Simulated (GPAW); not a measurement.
## HgS (Cinnabar): G0W0 on several meshes in GPAW

Wanted: mesh dependence and cost of G0W0 for HgS (Cinnabar).

Program: GPAW 26.7.0. Level of theory: PBE and many-body steps on it, plane waves. Results are calculated unless marked as measured.

This is a report of a sequence of runs, with most program output left out.

## Step 1: The starting structure

It takes space group P3_221 (No. 154, trigonal). The conventional cell has a = 4.145 Å, b = 4.145 Å, c = 9.496 Å, α = 90.00°, β = 90.00°, γ = 120.00°. Hg has 2 S at 2.37 Å nearest. Nearest to S lie 2 Hg at 2.37 Å. Farther neighbours and most contacts between anions are not listed.

Structure file:

```xyz
6
Lattice="4.1450 0.0000 0.0000 -2.0725 3.5897 0.0000 0.0000 0.0000 9.4960" Properties=species:S:1:pos:R:3 pbc="T T T"
Hg    2.9836    0.0000    6.3307
Hg   -1.4918    2.5838    3.1653
Hg    0.5807    1.0058    0.0000
S     2.0265    0.0000    1.5827
S    -1.0132    1.7550    7.9133
S     1.0593    1.8347    4.7480
```

The cell and positions come from the Crystallography Open Database and are kept as given unless a step says otherwise. Spin-orbit coupling is left out unless a step names it.

## Step 2: Empty states on the mesh, 3×3×2 mesh, 330 bands

This step: GPAW 26.7.0; DFT, PBE, plane waves, PAW.

The sums over transitions need many empty states on a uniform mesh; this step solves for them.

run.py

```python
import json
import numpy as np
from gpaw.mpi import world
from gpaw import GPAW

calc = GPAW('gs.gpw').fixed_density(kpts={'size': (3, 3, 2), 'gamma': True},
    parallel={'domain': 1, 'band': 1},
    txt='nscf.txt')
calc.diagonalize_full_hamiltonian(nbands=330)
calc.write('full.gpw', mode='all')
res = {}
kpts = calc.get_ibz_k_points()
res['kpts'] = kpts
res['eigenvalues'] = [calc.get_eigenvalues(kpt=k) for k in range(len(kpts))]
res['n_electrons'] = calc.get_number_of_electrons()

if world.rank == 0:
    with open('result.json', 'w') as f:
        json.dump(res, f, default=lambda x: x.tolist())
```

Command:

```
$ mpirun -n 4 gpaw python run.py
```

The job ended after 45 s (4 MPI ranks of Intel Xeon Platinum 8375C at 2.90GHz (Ice Lake), shared host; peak memory 3.8 GiB; 3 min of CPU time).

Numbers from this step:

```yaml
gap: 1.470 eV
k_of_the_valence_top: 0, 0, 0
k_of_the_conduction_bottom: 0, 0, 0
least_direct_gap: 1.470 eV
k_points_computed: 8
lowest_point_of_the_top_converged_band_above_the_valence_top: 86.2989 eV
```

On this mesh the gap is 1.470 eV.

## Step 3: 3×3×2

G0W0 replaces the xc potential by the self-energy, built once from these orbitals. Only a window of levels is corrected, while the sums run over the empty bands that the input names.

This step: G0W0 on PBE, plane waves, PAW.

run.py

```python
import json
import numpy as np
from gpaw.mpi import world
from gpaw.response.g0w0 import G0W0

gw = G0W0('full.gpw',
    filename='gw',
    kpts=[0],
    bands=(34, 38),
    ecut=60,
    nbands=149,
    integrate_gamma='WS',
    ppa=True)
gw.calculate()
res = {mode: {k: v for k, v in r.items() if k != 'sigma_eskwn'}
       for mode, r in gw.all_results.items()}

if world.rank == 0:
    with open('result.json', 'w') as f:
        json.dump(res, f, default=lambda x: x.tolist())
```

Command:

```
$ mpirun -n 4 gpaw python run.py
```

Wall time 45 s (4 MPI ranks); peak memory 1.6 GiB; 3 min of CPU time.

Numbers from this step:

```yaml
g0w0_gap_on_the_points_computed: 2.318 eV
least_direct_g0w0_gap_on_the_computed_points: 2.318 eV
z_at_the_valence_top: 0.7840
z_at_the_conduction_bottom: 0.8020
starting_gap_on_the_mesh: 1.470 eV
k_of_the_valence_top: 0, 0, 0
k_of_the_conduction_bottom: 0, 0, 0
```

The gap on the mesh goes from 1.47 eV to 2.32 eV, a correction of +0.85 eV.

## Step 4: Empty states on the mesh, 3×3×1 mesh, 159 bands

This step: DFT, PBE, plane waves, PAW.

run.py

```python
import json
import numpy as np
from gpaw.mpi import world
from gpaw import GPAW

calc = GPAW('gs.gpw').fixed_density(kpts={'size': (3, 3, 1), 'gamma': True},
    nbands=185,
    convergence={'bands': 159},
    txt='nscf.txt')
calc.write('full.gpw', mode='all')
res = {}
kpts = calc.get_ibz_k_points()
res['kpts'] = kpts
res['eigenvalues'] = [calc.get_eigenvalues(kpt=k) for k in range(len(kpts))]
res['n_electrons'] = calc.get_number_of_electrons()

if world.rank == 0:
    with open('result.json', 'w') as f:
        json.dump(res, f, default=lambda x: x.tolist())
```

Command:

```
$ mpirun -n 4 gpaw python run.py
```

The job ended after 16 s (4 MPI ranks; peak memory 0.96 GiB).

This step gave:

* gap: 1.470 eV
* k of the valence top: 0, 0, 0
* k of the conduction bottom: 0, 0, 0
* least direct gap: 1.470 eV
* k points computed: 4
* lowest point of the top converged band, above the valence top: 45.77 eV

On this mesh the gap is 1.470 eV.

## Step 5: 3×3×1

This step: G0W0 on PBE, plane waves, PAW.

run.py

```python
import json
import numpy as np
from gpaw.mpi import world
from gpaw.response.g0w0 import G0W0

gw = G0W0('full.gpw',
    filename='gw',
    kpts=[0],
    bands=(34, 38),
    ecut=60,
    nbands=149,
    integrate_gamma='WS',
    ppa=True)
gw.calculate()
res = {mode: {k: v for k, v in r.items() if k != 'sigma_eskwn'}
       for mode, r in gw.all_results.items()}

if world.rank == 0:
    with open('result.json', 'w') as f:
        json.dump(res, f, default=lambda x: x.tolist())
```

Command:

```
$ mpirun -n 4 gpaw python run.py
```

Run time: 18 s. Hardware: 4 MPI ranks; peak memory 1.5 GiB; 73 s of CPU time.

This step gave:

| Quantity | Value |
| --- | --- |
| G0W0 gap on the points computed | 2.317 eV |
| least direct G0W0 gap on the computed points | 2.317 eV |
| Z at the valence top | 0.7834 |
| Z at the conduction bottom | 0.8001 |
| starting gap on the mesh | 1.470 eV |
| k of the valence top | 0, 0, 0 |
| k of the conduction bottom | 0, 0, 0 |

Against G0W0 in GPAW (3×3×2 mesh, 149 bands, screening to 60 eV, Godby-Needs plasmon pole), the gap moves by −0.0005 eV.

## Step 6: Side by side

Times are wall times on 4 MPI ranks of Intel Xeon Platinum 8375C at 2.90GHz (Ice Lake), shared host, good to a factor of about two.

```
  run   mesh  bands  screening cutoff (eV)  DFT gap (eV)  gap on the mesh (eV)  direct (eV)  time
3×3×2  3×3×2    149                     60         1.470                 2.318        2.318  45 s
3×3×1  3×3×1    149                     60         1.470                 2.317        2.317  18 s
```

## Step 7: What came out

```json
{
  "3×3×2": "2.318 eV",
  "3×3×1": "2.317 eV",
  "known limits": "not at the basis limit; no spin-orbit coupling; coarse k mesh"
}
```

3×3×1: no change against 3×3×2. Bands and cutoff are finite, so the gap is not at the basis limit. The miss can reach some tenths of an eV and take either sign; the mesh is an error of its own. These stock PAW sets were not made for GW. In the G0W0 runs levels were corrected at 1 k point alone, so a gap called «on the mesh» is the least over those, and an edge elsewhere would be missed. The 3×3×2 mesh is coarse for this cell, which bears on the long-range parts of exchange and screening. The many-body steps are scalar-relativistic: spin-orbit coupling is not in them.

[Paths, hosts, dates, memory and timing lines, banners, echoed tables and standing remarks are left out of the program output.]

[Logs are printed without paths, hosts, clocks, repeated set-up lines and the standing remarks that a program may print on its own settings, such as how far it seeks lower states.]

[Runs of the session that timed out or met a known fault of the program may be left out.]

[Hosts, paths, dates, database ids (printed as entryN), source tags and the programs' standing remarks are cut or masked in the printed files.]
